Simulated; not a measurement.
# EuO (Fm-3m): thermal expansion under pressure, part 2 of 4

Aim: how pressure changes the thermal expansion of EuO.

DFT PBE+U, scalar-relativistic, plane waves, PAW.

So far. Step 2 (A first coarse run): The start is under 1.9 GPa at this level and looks like an insulator or semiconductor on this mesh.

### Step 4. Tight relaxation

The thresholds are tightened for a last relaxation ahead of the phonons, and where mesh or smearing change with them the cell follows.

Contents of input.yaml:

```yaml
crystal:
  lattice:
    - [0.0, 2.5898715562, 2.5898715562]
    - [2.5898715562, 0.0, 2.5898715562]
    - [2.5898715562, 2.5898715562, 0.0]
  atoms:
    - { symbol: Eu, position: [0.0, 0.0, 0.0], spin: -7.45 }
    - { symbol: O, position: [0.5, 0.5, 0.5] }
kpoints:
  mp_grid: { grid: [12, 12, 12] }
hamiltonian:
  xc: pbe
  hubbard:
    sites: [{ species: Eu, l: f, u_eff: 6.0 }]
    projectors: ortho-atomic
scf:
  occupations: { method: gaussian, width: 0.01 }
  lower_state_search: "off"
output:
  forces: true
  stress: true
  eigenvalues: true
  populations: true
  write_density: true
  write_potential: true
  elf: true
  volumetric_format: npy
magnetization:
  spin_polarized: true
relax:
  adjacent_minimum: "off"
  f_tol: 0.001
  max_steps: 60
  cell: { stress_tol: 0.01 }
```

On the command line:

```
$ dft run input.yaml --threads 8 --pin off --max-ram 16384MiB --backend cpu --events-out ev --progress --plain --runs-dir out
```

Numbers of over 12 decimals in the logs are rounded to 6 here.

Output:

```text
[...]
Crystal: 2 atoms, lattice volume = 34.743 Å³
Basis set: ecut = 420 eV, 645 PW (Γ), exchange–correlation on 50×50×50 points (8 copies of the dense FFT grid, shifted against one another)
Bands: 20, of which v1, the nominal top of the filled ones, is band 12 counted from 1 (11 counted from 0)
Symmetry: 48 space group operations
[...]
k-points: 72 of 1728
[...]
Starting moments: Σ|m| = 7.45 μB on 1 of 2 sites
[...]
SCF iter   1: F=—  HF=-9335.704983 eV  |F-HF|=—  |Δ(HF+E_count)|=         —  Δρ=3.37e-1 (↑2.60e-1 ↓3.37e-1)  dr2=7.40e0  dr2_m=2.71e1  M=-7.000 μB ∫|m|=7.216 μB  β_m=1.00  ethr=3.10e-3  ⟨swp⟩=5.9  Hψ=11752  notcnv=0
[...]
SCF iter  14: F=-9336.527849 eV  HF=-9336.527849 eV  |F-HF|=1.46e-11  |Δ(HF+E_count)|=  1.06e-10  Δρ=1.94e-7 (↑1.12e-7 ↓1.94e-7)  dr2=1.82e-11  dr2_m=4.06e-12  M=-7.000 μB ∫|m|=7.189 μB  ethr=3.32e-12  ⟨swp⟩=5.5  Hψ=13272  notcnv=0
SCF 1 converged in 14 iterations: F = -9336.527849 eV  dr2 = 1.82e-11
[...]
relax step   1: F+E_penalty+E_count = -9336.52784922 eV  Δ(F+E_penalty+E_count) = +0.000e0 eV  max|allowed force component| = 1.489e-29 eV/Å  Δτ_max = 0.0000 Å  P = +0.004 GPa  Ω = 34.743 Å³  (14 SCF iters, dr2 threshold 1.00e-7 eV, accepted)
[...]
SCF iter   4: F=-9336.527849 eV  HF=-9336.527849 eV  |F-HF|=5.46e-12  |Δ(HF+E_count)|=  5.46e-12  Δρ=5.71e-8 (↑5.71e-8 ↓3.51e-8)  dr2=5.43e-13  dr2_m=5.20e-13  M=-7.000 μB ∫|m|=7.189 μB  ethr=1.00e-12  ⟨swp⟩=5.3  Hψ=9983  notcnv=0
SCF 2 converged in 4 iterations: F = -9336.527849 eV  dr2 = 5.43e-13
relax step   2: F+E_penalty+E_count = -9336.52784922 eV  Δ(F+E_penalty+E_count) = -1.455e-11 eV  max|allowed force component| = 9.992e-30 eV/Å  Δτ_max = 0.0000 Å  P = +0.004 GPa  Ω = 34.743 Å³  stress off target by 4.03e-3 GPa  SCF on the basis re-selected at this cell (its energy is not comparable with the rows above)  (4 SCF iters)
[...]
SCF converged after 4 iterations
Magnetization: -7.0000 μB (8.0000 up, 15.0000 down)
Absolute magnetization: 7.1895 μB (∫|ρ↑−ρ↓|, with the PAW one-centre terms)
[...]
Per-site moments (μB) at R_I (Å): [(-6.772740, 1.068322), (0.082742, 1.068322)]
Free energy (F): -9336.527849 eV
[...]
Internal energy: -9336.527849 eV  (E = F + TS)
E sigma→0 (E₀):  -9336.527849 eV
Fermi energy:    12.574985 eV
[...]
--- Stress (GPa, compression-positive) ---
        0.004033      -0.000000      -0.000000
        0.000000       0.004033       0.000000
        0.000000      -0.000000       0.004033
  P = ⅓ Tr σ = 0.0040 GPa (0.040 kbar)
--- Band table (eV; the first three rows and the last of 144) ---
  k-point 0 ↑: bands = [... 8 lower, 14.2919, 16.5950, 16.5950, 16.5950, 18.9190, 18.9190, 20.6677, 22.3808, ... 4 higher]
  k-point 1 ↑: bands = [... 8 lower, 14.6313, 16.4926, 16.7325, 16.7325, 19.1066, 19.1066, 20.9144, 22.3647, ... 4 higher]
  k-point 2 ↑: bands = [... 8 lower, 15.4814, 16.3501, 17.1294, 17.1294, 19.6200, 19.6200, 21.4126, 22.3192, ... 4 higher]
  k-point 71 ↓: bands = [... 8 lower, 11.4958, 11.4958, 11.5975, 11.5975, 11.6514, 11.6743, 11.7635, 15.7691, ... 4 higher]
Occupation matrices written to <dir>
--- Relaxed structure (1 steps of the walk, 1 accepted, 1 SCFs on fresh bases) ---
[...]
cell:  # Å, volume = 34.7428 Å³
    - [0.0, 2.5898715562, 2.5898715562]
    - [2.5898715562, 0.0, 2.5898715562]
    - [2.5898715562, 2.5898715562, 0.0]
  atoms:
    - { symbol: Eu, position: [0.0, 0.0, 0.0] }
    - { symbol: O, position: [0.5, 0.5, 0.5] }
--- Löwdin populations: 2 sites ---
  site symbol       q [e]    m [muB]
     0     Eu     16.3171    -7.0918
     1      O      6.6303     0.1017
  spilling = 0.002288 (of n_electrons = 23.000000)
```

Run time: 2.3 s. Hardware: 8 threads of Arm Neoverse V2, shared host; peak memory 0.44 GiB.

Little changed from the start: no atom moved by 0.005 Å and no cell edge by 0.1 %.

Numbers from this step:

```yaml
pressure: 0.004033 GPa
```

Spin density in the ac plane of the conventional cell at fractional y = 0.000, with atoms of Eu and O within 0.2 Å of it.

Ten even steps from '0' (-14 e/Å³) to '9' (0 e/Å³), each cell a mean:
```
27999999999984
89999999999998
99999999999999
99999999999999
99999999999999
99999976899999
99999820699999
99999842799999
99999988999999
99999999999999
99999999999999
99999999999999
68999999999997
06999999999982
```
Columns run along a (5.2 Å), rows up along c (5.2 Å), edges of the conventional cell, whose origin can differ from the input's. Atoms in or near the plane, at fractional coordinates: Eu at (0.00, 0.00), Eu at (0.50, 0.50), O at (0.50, 0.00), O at (0.00, 0.50).

Valence density in the ac plane of the conventional cell at fractional y = 0.000, with atoms of Eu and O within 0.2 Å of it. It is the smooth field of the valence electrons, not physical close to the nuclei.

Ten even steps from '_' (0 e/Å³) to '@' (13 e/Å³), each cell a mean:
```
%%==..____..--==..______::**
::..________....__________::
____________________________
____________________________
____________....____________
::..______..====::________..
++::______::%%@@==..____..==
==..______::**%%==..____..--
..__________::::..________..
____________________________
____________________________
..________________________..
==::________..::..______..==
@@==..____..==++::______::%%
```
Columns run along a (5.2 Å), rows up along c (5.2 Å), edges of the conventional cell, whose origin can differ from the input's. Atoms in or near the plane, at fractional coordinates: Eu at (0.00, 0.00), Eu at (0.50, 0.50), O at (0.50, 0.00), O at (0.00, 0.50).

Electrostatic potential energy in the ac plane of the conventional cell at fractional y = 0.000, with atoms of Eu and O within 0.2 Å of it. With pseudopotentials it is smooth inside the atoms' cores, unlike the true potential.

Values in eV, 14 rows by 14 columns, each cell a mean:
```
-45 -34 -10   8  13   1 -26 -32 -13  12  11  -1 -24 -42
-27 -17   0  10  14  13   1  -3   9  14  12   5  -9 -24
 -2   3   8  12  14  14  13  13  14  14  13  10   5  -1
 11  12  13  13  12  10   8   7   9  11  13  13  12  11
 11  14  14  13   8   0 -10 -13  -5   5  11  14  14  12
-18   0  14  12   3 -17 -34 -37 -25  -5   9  14   9 -13
-40 -18  11  11  -2 -27 -45 -46 -37 -13   7  13  -3 -32
-32 -13  12  11  -1 -24 -42 -45 -34 -10   8  13   1 -26
 -3   9  14  12   5  -9 -24 -27 -17   0  10  14  13   1
 13  14  14  13  10   5  -1  -2   3   8  12  14  14  13
  7   9  11  13  13  12  11  11  12  13  13  12  10   8
-13  -5   5  11  14  14  12  11  14  14  13   8   0 -10
-37 -25  -5   9  14   9 -13 -18   0  14  12   3 -17 -34
-46 -37 -13   7  13  -3 -32 -40 -18  11  11  -2 -27 -45
```
Columns run along a (5.2 Å; values clipped at the 3rd and 97th percentile), rows up along c (5.2 Å), edges of the conventional cell, whose origin can differ from the input's. Atoms in or near the plane, at fractional coordinates: Eu at (0.00, 0.00), Eu at (0.50, 0.50), O at (0.50, 0.00), O at (0.00, 0.50).

The residual pressure is 0.0040 GPa, small enough for phonons.

### Step 5. An input with a fault

This input was changed on purpose, to see how the program answers.

The cell differs from the one that the last finished run ended in (a 3.663 → 4.029 Å, b 3.663 → 4.029 Å, c 3.663 → 4.029 Å).

input.yaml, the sections that differ from step 4:

```yaml
crystal:
  lattice:
    - [0.0, 2.8488587118, 2.8488587118]
    - [2.8488587118, 0.0, 2.8488587118]
    - [2.8488587118, 2.8488587118, 0.0]
  atoms:
    - { symbol: Eu, position: [0.0, 0.0, 0.0], spin: -7.45 }
    - { symbol: O, position: [0.5, 0.5, 0.5] }
scf:
  occupations: { method: gaussian, width: 0.01 }
  lower_state_search: "off"
  max_iter: 50
output:
  eigenvalues: true
  populations: true
phonons:
  method: dfpt
  qmesh: [2, 2, 2]
  thermal_expansion: {}
# kpoints, hamiltonian, magnetization: as in step 4
# relax: removed
```

Output:

```text
The last accepted step is kept in <dir> (removed where the run ends without a failure and the disk answers)
Engine: dft, aarch64-unknown-linux-gnu
Pseudopotentials: kind: paw
Pseudopotential: Eu, paw, valence charge 17, recommended cutoff 420 eV (normal), Eu.paw
Pseudopotential: O, paw, valence charge 6, recommended cutoff 420 eV (normal), O.paw
Functional definition: PBE
  parameter kappa = 0.804
  parameter beta = 0.066725
  exchange = pbe_x(kappa = kappa, mu = beta*pi^2/3)
  correlation = pbe_c(beta = beta)
Crystal: 2 atoms, lattice volume = 46.243 Å³
Basis set: ecut = 487.2 eV, 1139 PW (Γ), exchange–correlation on 60×60×60 points (8 copies of the dense FFT grid, shifted against one another)
Bands: 20, of which v1, the nominal top of the filled ones, is band 12 counted from 1 (11 counted from 0)
Symmetry: 48 space group operations
Space group: Fm-3m (ITA 225), of the structure as read, at distance tolerance 3.6e-5 Å
Magnetic group: BNS 225.116 (UNI 1618), of the structure as read, at distance tolerance 3.6e-5 Å
k-points: 72 of 1728
Non-local potential: Eu, projectors of the file, l = 0: 3, l = 1: 2, l = 2: 2, l = 3: 3
Non-local potential: O, projectors of the file, l = 0: 2, l = 1: 2, l = 2: 1
PAW form: soft (Blöchl's): semilocal exchange-correlation on the pseudo side does not see the compensation charge
PAW one-centre angular grid: Eu, 590 points (default); XC on 64 Gauss nodes
PAW one-centre angular grid: O, 110 points (default); XC on 64 Gauss nodes
Initial density: superposition of atomic densities (chi_scale 0.1, normalization cell)
Starting moments: Σ|m| = 7.45 μB on 1 of 2 sites
Initial wavefunctions: pseudopotential atomic-orbital guess
Functional: x = pbe(κ = 0.804, μ = 0.219515), c = pbe(β = 0.066725)
SCF iter   1: F=—  HF=-9335.563582 eV  |F-HF|=—  |Δ(HF+E_count)|=         —  Δρ=2.99e-1 (↑2.25e-1 ↓2.99e-1)  dr2=9.54e0  dr2_m=2.77e1  M=-7.000 μB ∫|m|=7.190 μB  β_m=1.00  ethr=3.10e-3  ⟨swp⟩=5.9  Hψ=11913  notcnv=0
preconditioner: auto → none  [insulator: Δε(μ)=2.687 eV  Ē_g=14.544 eV  σ=0.010 eV  W_gap=1.00  n_scr=14 (ndim 8)  ℏωp=25.0 eV  f_vac=0.000  D(μ)=0.00/eV (n_scr^D=0)  ε∞_Penn≈4.0]
SCF iter   2: F=—  HF=-9327.961159 eV  |F-HF|=—  |Δ(HF+E_count)|=    7.60e0  Δρ=5.37e-2 (↑3.29e-2 ↓5.37e-2)  dr2=9.12e-1  dr2_m=4.69e-1  M=-7.000 μB ∫|m|=7.219 μB  β_m=1.00  ethr=3.10e-3  ⟨swp⟩=3.5  Hψ=8432  notcnv=0  defer=221
SCF iter   3: F=—  HF=-9330.655787 eV  |F-HF|=—  |Δ(HF+E_count)|=    2.69e0  Δρ=1.89e-2 (↑9.59e-3 ↓1.89e-2)  dr2=2.74e-1  dr2_m=2.45e-2  M=-7.000 μB ∫|m|=7.181 μB  β_m=1.00  ethr=3.10e-3  ⟨swp⟩=4.0  Hψ=7464  notcnv=0  defer=253
[...]
E_ewald      = -2163.826750
  E_smearing   = -0.000000  (= −TS)
  E_closure    = 0.000000  (closes the sum)
  Σ components = -9335.927185   (vs F -9335.927185, Δ=0.00e0)
--- Forces (eV/Å), atoms counted from 1 ---
  atom   1  Eu    -0.00000000    -0.00000000    -0.00000000
  atom   2  O      0.00000000     0.00000000     0.00000000
  max |Σ_I F_I| component: 2.56e-29 eV/Å
--- Stress (GPa, compression-positive) ---
      -13.074649      -0.000000       0.000000
       -0.000000     -13.074649       0.000000
        0.000000       0.000000     -13.074649
  P = ⅓ Tr σ = -13.0746 GPa (-130.746 kbar)
--- Band table (eV; the first three rows and the last of 144) ---
  k-point 0 ↑: bands = [... 8 lower, 9.2913, 12.5923, 12.5923, 12.5923, 14.3293, 14.3293, 16.6593, 18.0123, ... 4 higher]
  k-point 1 ↑: bands = [... 8 lower, 9.5866, 12.5107, 12.6933, 12.6933, 14.4450, 14.4450, 16.8478, 17.9991, ... 4 higher]
  k-point 2 ↑: bands = [... 8 lower, 10.2999, 12.3683, 12.9831, 12.9831, 14.7690, 14.7690, 17.2372, 17.9617, ... 4 higher]
  k-point 71 ↓: bands = [... 8 lower, 7.2407, 7.2407, 7.2954, 7.3190, 7.3294, 7.3294, 7.4408, 11.6549, ... 4 higher]
Occupation matrices written to <dir>
── thermal expansion: 3 new cells, 3 in all ──
thermal expansion: relaxation of cell 2
thermal expansion: relaxation of cell 3
── thermal expansion: 3 new cells, 6 in all ──
thermal expansion: relaxation of cell 4
thermal expansion: relaxation of cell 5
thermal expansion: relaxation of cell 6
── thermal expansion: 3 new cells, 9 in all ──
thermal expansion: relaxation of cell 7
thermal expansion: relaxation of cell 8
thermal expansion: relaxation of cell 9
── thermal expansion: 3 new cells, 12 in all ──
[...]
── thermal expansion: 3 new cells, 15 in all ──
[...]
── thermal expansion: 2 new cells, 17 in all ──
[...]
thermal expansion: electrons of cell 16
thermal expansion: phonons of cell 16
[...]
thermal expansion: electrons of cell 13
thermal expansion: electrons of cell 14
thermal expansion: electrons of cell 15
thermal expansion: electrons of cell 17
thermal expansion: phonons of cell 17
── thermal expansion: 6 new cells, 23 in all ──
[...]
thermal expansion: relaxation of cell 20
thermal expansion: relaxation of cell 21
thermal expansion: relaxation of cell 22
thermal expansion: relaxation of cell 23
thermal expansion: electrons of cell 18
thermal expansion: electrons of cell 19
this run last wrote the structure of step 1 to <dir>
--- Relaxed structure (1 steps of the walk, 1 accepted, 0 SCFs on fresh bases) ---
  F+E_penalty+E_count = -9335.92718548 eV   max|allowed force component| = 1.348e-29 eV/Å
  atoms:
    - { symbol: Eu, position: [0.0, 0.0, 0.0] }
    - { symbol: O, position: [0.5, 0.5, 0.5] }
--- Thermal expansion: 23 cells in 7 rounds, 0 GPa ---
  no lower state was looked for at cell 16: scf.lower_state_search: off
  not told: in the electrons of cell 19: cancelled by the caller ahead of an NSCF pass
--- Löwdin populations: 2 sites ---
  site symbol       q [e]    m [muB]
     0     Eu     16.1611    -7.0850
     1      O      6.7665     0.0931
  spilling = 0.003149 (of n_electrons = 23.000000)
Error: SIGTERM received: cancelled by the caller ahead of an NSCF pass
[key lines of the parts left out:]
SCF converged after 15 iterations
Magnetization: -7.0000 μB (8.0000 up, 15.0000 down)
Free energy (F): -9335.927185 eV
Fermi energy:    8.367737 eV
```

Run time: 3.5 min. Hardware: 8 threads; peak memory 2.2 GiB.

The run was cut off at the time limit after its SCF cycle had converged; no result of it is taken.

The program's message: “cancelled by the caller ahead of an NSCF pass”

The fault put into the input: a lattice 10 % too large as the start.

### Step 6. Relaxation under pressure, pressure 2 GPa

The study at pressure needs a start near its own equilibrium, so the cell is first relaxed to that pressure.

input.yaml, the sections that differ from step 5:

```yaml
crystal:
  lattice:
    - [0.0, 2.5898715562, 2.5898715562]
    - [2.5898715562, 0.0, 2.5898715562]
    - [2.5898715562, 2.5898715562, 0.0]
  atoms:
    - { symbol: Eu, position: [0.0, 0.0, 0.0], spin: -7.45 }
    - { symbol: O, position: [0.5, 0.5, 0.5] }
scf:
  occupations: { method: gaussian, width: 0.01 }
  lower_state_search: "off"
output:
  forces: true
  stress: true
  eigenvalues: true
  populations: true
relax:
  adjacent_minimum: "off"
  f_tol: 0.001
  max_steps: 60
  cell: { stress_tol: 0.05, p_target: 2.0 }
# kpoints, hamiltonian, magnetization: as in step 5
# phonons: removed
```

Output:

```text
[...]
Crystal: 2 atoms, lattice volume = 34.743 Å³
Basis set: ecut = 420 eV, 645 PW (Γ), exchange–correlation on 50×50×50 points (8 copies of the dense FFT grid, shifted against one another)
Bands: 20, of which v1, the nominal top of the filled ones, is band 12 counted from 1 (11 counted from 0)
Symmetry: 48 space group operations
[...]
cell:  # Å, volume = 33.9851 Å³
    - [0, 2.570905, 2.570905]
    - [2.570905, 0, 2.570905]
    - [2.570905, 2.570905, 0]
  atoms:
    - { symbol: Eu, position: [0, 0, 0] }
    - { symbol: O, position: [0.500000, 0.500000, 0.500000] }
--- Löwdin populations: 2 sites ---
  site symbol       q [e]    m [muB]
     0     Eu     16.3308    -7.0932
     1      O      6.6178     0.1032
  spilling = 0.002235 (of n_electrons = 23.000000)
[key lines of the parts left out:]
SCF converged after 5 iterations
Magnetization: -7.0000 μB (8.0000 up, 15.0000 down)
Free energy (F): -9336.523084 eV
Fermi energy:    12.902781 eV
P = ⅓ Tr σ = 1.9976 GPa (19.976 kbar)
```

It took 6.7 s on 8 threads; peak memory 0.45 GiB.

The steps of the relaxation:

```tsv
step	energy less that of the first step (eV)	largest force component (eV/Å)	pressure (GPa)	volume (Å³)
1	0.0000	0.0000	0.00	34.74
2	0.0160	0.0000	4.47	33.20
3	0.0021	0.0000	1.93	34.03
4	0.0023	0.0000	2.00	34.01
5*	0.0045	0.0000	1.93	34.01
6	0.0047	0.0000	2.00	33.99
7*	0.0048	0.0000	2.00	33.99
```

Relaxation steps marked * repeat the geometry before them on a plane-wave basis chosen anew for their cell, so energy and pressure can jump there. Relaxation step 2 was tried and not accepted.

The run keeps the 48 symmetry operations that it works with, so distortions that break them were not tested.

```tsv
conventional cell, symmetrised	before	after	change
a (Å)	5.180	5.142	-0.7 %
b (Å)	5.180	5.142	-0.7 %
c (Å)	5.180	5.142	-0.7 %
volume (Å³/atom)	17.37	16.99	-2.2 %
```

Final coordinates:

```
Eu O
1.0
     0.00000    2.57091    2.57091
     2.57091    0.00000    2.57091
     2.57091    2.57091    0.00000
Eu O
1 1
Direct
  0.00000 0.00000 0.00000
  0.50000 0.50000 0.50000
```

This step gave:

```
absolute magnetization : 7.192 μB
site moments           : -6.762, 0.08360 μB
pressure               : 1.998 GPa
gap on the k-mesh      : 0.1859 eV
volume per atom        : 16.99 Å³/atom
gap by spin            : 3.401, 0.1859 eV
```

The cell shrank by 2.2 % in volume.

(Part 2 of 4 ends here.)

[Logs are printed without paths, hosts, clocks, repeated set-up lines and the standing remarks that a program may print on its own settings, such as how far it seeks lower states.]

[Hosts, paths, dates, database ids (printed as entryN), source tags and the programs' standing remarks are cut or masked in the printed files.]

[A step with changed settings may run another functional than the one named; its input shows which.]
